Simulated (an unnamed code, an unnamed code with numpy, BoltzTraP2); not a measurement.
# AlGaAs2: deformation potentials from strained cells, part 2 of 2

Wanted: volume and shear deformation potentials of AlGaAs2, with elastic constants from the same runs. The cell was relaxed beforehand at this level; its volume lies 0.2 % under that of the starting entry.

unnamed code; DFT PBEsol, scalar-relativistic, plane waves, PAW.

So far. Step 5 (Strained cell: uniform, -0.5 %): The pressure is 1.10 GPa.

## Step 8: Strained cell: along z, +0.5 %

A stretch along z gives the potentials and stresses for that axis.

The cell differs from the one that the last finished run ended in (a 6.938 → 6.972 Å, b 6.938 → 6.972 Å, c 6.941 → 6.972 Å).

Contents of input.yaml:

```yaml
crystal:
  lattice:
    - [2.0041045157, 1.1570702816, 6.5762781364]
    - [-2.0041045157, 1.1570702816, 6.5762781364]
    - [0.0, -2.3141405632, 6.5762781364]
  atoms:
    - { symbol: Al, position: [0.0002472811, 0.0002472811, 0.0002472811] }
    - { symbol: Ga, position: [0.4998532641, 0.4998532641, 0.4998532641] }
    - { symbol: As, position: [0.8750102803, 0.8750102803, 0.8750102803] }
    - { symbol: As, position: [0.3748881744, 0.3748881744, 0.3748881744] }
kpoints:
  mp_grid: { grid: [6, 6, 6] }
hamiltonian:
  xc: pbesol
scf:
  occupations: { method: gaussian, width: 0.01 }
  n_extra_bands: 8
output:
  forces: true
  stress: true
  eigenvalues: true
  eigenstates:
    kpoints:
      - [0.0, 0.0, 0.0]
      - [0.0, 0.5, 0.5]
      - [0.5, 0.0, 0.5]
      - [0.5, 0.5, 0.0]
      - [0.0, 0.0, 0.0]
  write_potential: true
  volumetric_format: npy
relax:
  adjacent_minimum: "off"
  f_tol: 0.002
  max_steps: 30
```

Launch:

```console
$ dft run input.yaml --threads 2 --pin off --max-ram 5120MiB --backend cpu --events-out ev --progress --plain --runs-dir out
```

Numbers of over 12 decimals in the logs are rounded to 6 here.

The log of the run:

```text
[...]
Crystal: 4 atoms, lattice volume = 91.498 Å³
Basis set: ecut = 420 eV, 1779 PW (Γ), FFT grids on a1−a2, a2, −a2+a3, exchange–correlation on 54×96×54 points (8 copies of the dense FFT grid, shifted against one another)
Bands: 31, of which v1, the nominal top of the filled ones, is band 23 counted from 1 (22 counted from 0)
Symmetry: 6 space group operations
[...]
--- Relaxed structure (4 steps of the walk, 4 accepted, 0 SCFs on fresh bases) ---
  F+E_penalty+E_count = -13895.27006659 eV   max|allowed force component| = 6.073e-4 eV/Å
  atoms:
    - { symbol: Al, position: [0.000133371, 0.000133371, 0.000133371] }
    - { symbol: Ga, position: [0.499743, 0.499743, 0.499743] }
    - { symbol: As, position: [0.875114, 0.875114, 0.875114] }
    - { symbol: As, position: [0.375009, 0.375009, 0.375009] }
[key lines of the parts left out:]
SCF converged after 2 iterations
Free energy (F): -13895.270067 eV
Fermi energy:    7.448992 eV
P = ⅓ Tr σ = -0.3496 GPa (-3.496 kbar)
```

Elapsed: 4.4 s, on 2 threads of AMD EPYC 9R45, shared host; peak memory 0.47 GiB; 8.4 s of CPU time.

From the run's Fermi level; bands 1 to 23 are filled. Levels at the listed points:

| k1 | k2 | k3 | band 21 (eV) | band 22 (eV) | band 23 (eV) | band 24 (eV) | band 25 (eV) | band 26 (eV) |
| --- | --- | --- | --- | --- | --- | --- | --- | --- |
| 0 | 0 | 0 | -0.4589 | -0.3954 | -0.3954 | 0.3953 | 1.445 | 3.515 |
| 0 | 0.5 | 0.5 | -2.804 | -1.408 | -1.386 | 0.7814 | 0.9828 | 1.7 |
| 0.5 | 0 | 0.5 | -2.804 | -1.408 | -1.386 | 0.7814 | 0.9828 | 1.7 |
| 0.5 | 0.5 | 0 | -2.804 | -1.408 | -1.386 | 0.7814 | 0.9828 | 1.7 |
| 0 | 0 | 0 | -0.4589 | -0.3954 | -0.3954 | 0.3953 | 1.445 | 3.515 |

## Step 9: Strained cell: along z, -0.5 %

The opposite sign, so that central differences cancel the even orders.

The cell differs from the one that the last finished run ended in (a 6.972 → 6.910 Å, b 6.972 → 6.910 Å, c 6.972 → 6.910 Å, α 33.4 → 33.7°, β 33.4 → 33.7°, γ 33.4 → 33.7°).

Edit input.yaml of step 8 so:

```diff
@@ -2,5 +2,5 @@
   lattice:
-    - [2.0041045157, 1.1570702816, 6.5762781364]
-    - [-2.0041045157, 1.1570702816, 6.5762781364]
-    - [0.0, -2.3141405632, 6.5762781364]
+    - [2.0041045157, 1.1570702816, 6.5108425331]
+    - [-2.0041045157, 1.1570702816, 6.5108425331]
+    - [0.0, -2.3141405632, 6.5108425331]
   atoms:
```

The log of the run:

```text
[...]
Crystal: 4 atoms, lattice volume = 90.588 Å³
Basis set: ecut = 420 eV, 1779 PW (Γ), FFT grids on a1−a2, a2, −a2+a3, exchange–correlation on 54×96×54 points (8 copies of the dense FFT grid, shifted against one another)
Bands: 31, of which v1, the nominal top of the filled ones, is band 23 counted from 1 (22 counted from 0)
Symmetry: 6 space group operations
[...]
--- Relaxed structure (4 steps of the walk, 4 accepted, 0 SCFs on fresh bases) ---
  F+E_penalty+E_count = -13895.27061594 eV   max|allowed force component| = 8.532e-4 eV/Å
  atoms:
    - { symbol: Al, position: [0.00037564, 0.00037564, 0.00037564] }
    - { symbol: Ga, position: [0.499984, 0.499984, 0.499984] }
    - { symbol: As, position: [0.874910, 0.874910, 0.874910] }
    - { symbol: As, position: [0.374730, 0.374730, 0.374730] }
[key lines of the parts left out:]
SCF converged after 2 iterations
Free energy (F): -13895.270616 eV
Fermi energy:    7.577350 eV
P = ⅓ Tr σ = 0.3573 GPa (3.573 kbar)
```

Run time: 4.4 s. Hardware: 2 threads; peak memory 0.47 GiB.

From the run's Fermi level; bands 1 to 23 are filled. Levels at the listed points:

| k1 | k2 | k3 | band 21 (eV) | band 22 (eV) | band 23 (eV) | band 24 (eV) | band 25 (eV) | band 26 (eV) |
| --- | --- | --- | --- | --- | --- | --- | --- | --- |
| 0 | 0 | 0 | -0.429 | -0.429 | -0.4116 | 0.4116 | 1.432 | 3.54 |
| 0 | 0.5 | 0.5 | -2.835 | -1.409 | -1.389 | 0.8266 | 0.9467 | 1.712 |
| 0.5 | 0 | 0.5 | -2.835 | -1.409 | -1.389 | 0.8266 | 0.9467 | 1.712 |
| 0.5 | 0.5 | 0 | -2.835 | -1.409 | -1.389 | 0.8266 | 0.9467 | 1.712 |
| 0 | 0 | 0 | -0.429 | -0.429 | -0.4116 | 0.4116 | 1.432 | 3.54 |

## Step 10: Deformation potentials

Levels of different cells share no zero. Differences between bands need none; single edges are taken against a deep semicore band.

This step: DFT PBEsol, scalar-relativistic, plane waves, PAW (unnamed code with numpy post-processing).

This step gave:

```yaml
modulus_for_uniform_scaling_voigt: 70.9 GPa
conduction_volume_potential: -6.479 eV, from the deepest semicore band
valence_volume_potential: -0.635 eV, from the deepest semicore band
longitudinal_constants: 133.9, 133.9, 141.4 GPa, along x, y and z of the run's Cartesian frame, ions relaxed
bulk_modulus: 70.9 GPa
volume_deformation_potential_of_the_gap: -5.844 eV, dE_gap/dlnV
pressure_coefficient_of_the_gap: 82.4 meV/GPa
```

Central differences at +-0.005; hydro per unit volume strain; mean over a degenerate set; potential at the nuclei: smooth potential under a Gaussian of 0.2 Å, mean over atoms; neither reference gives absolute potentials; axial rows are left out, since a level close to the edge can cross it under strain. Deformation, by row:

| strain | band | point | kx (Å⁻¹) | ky (Å⁻¹) | kz (Å⁻¹) | dE/d(strain), from the electrostatic potential at the nuclei (eV) | the same from the deepest semicore band (eV) | lowest branch less the mean (eV) | highest branch less the mean (eV) |
| --- | --- | --- | --- | --- | --- | --- | --- | --- | --- |
| hydro | conduction | Γ | 0 | 0 | 0 | - | -6.479 | - | - |
| hydro | conduction | F | 0.784 | 0.453 | -0.32 | - | -1.777 | - | - |
| hydro | valence | Γ | 0 | 0 | 0 | - | -0.635 | 0 | 0 |

One per cent more volume, by uniform scaling, moves the gap of 0.82 eV by -58 meV.

## Step 11: Outcome

```yaml
modulus_for_uniform_scaling_voigt: 70.9 GPa
conduction_volume_potential: -6.479 eV, from the deepest semicore band
valence_volume_potential: -0.635 eV, from the deepest semicore band
longitudinal_constants: 133.9, 133.9, 141.4 GPa, along x, y and z of the run's Cartesian frame, ions relaxed
bulk_modulus: 70.9 GPa
volume_deformation_potential_of_the_gap: -5.844 eV, dE_gap/dlnV
pressure_coefficient_of_the_gap: 82.4 meV/GPa
```

**Reading.** The gap changes by -5.84 eV per unit of uniform volume strain, and by 82 meV per GPa of hydrostatic pressure. Uniform shrinking of the cell opens the gap. Differences between bands need no reference. Shifts of a single edge depend on the reference, and the one used here is not absolute. Spin–orbit coupling is left out, which can shift and split bands of the heavier elements.

[Launcher and loader lines and one remark on files are left out of these logs.]

[Logs are printed without paths, hosts, clocks, repeated set-up lines and the standing remarks that a program may print on its own settings, such as how far it seeks lower states.]

[Hosts, paths, dates, database ids (printed as entryN), source tags and the programs' standing remarks are cut or masked in the printed files.]
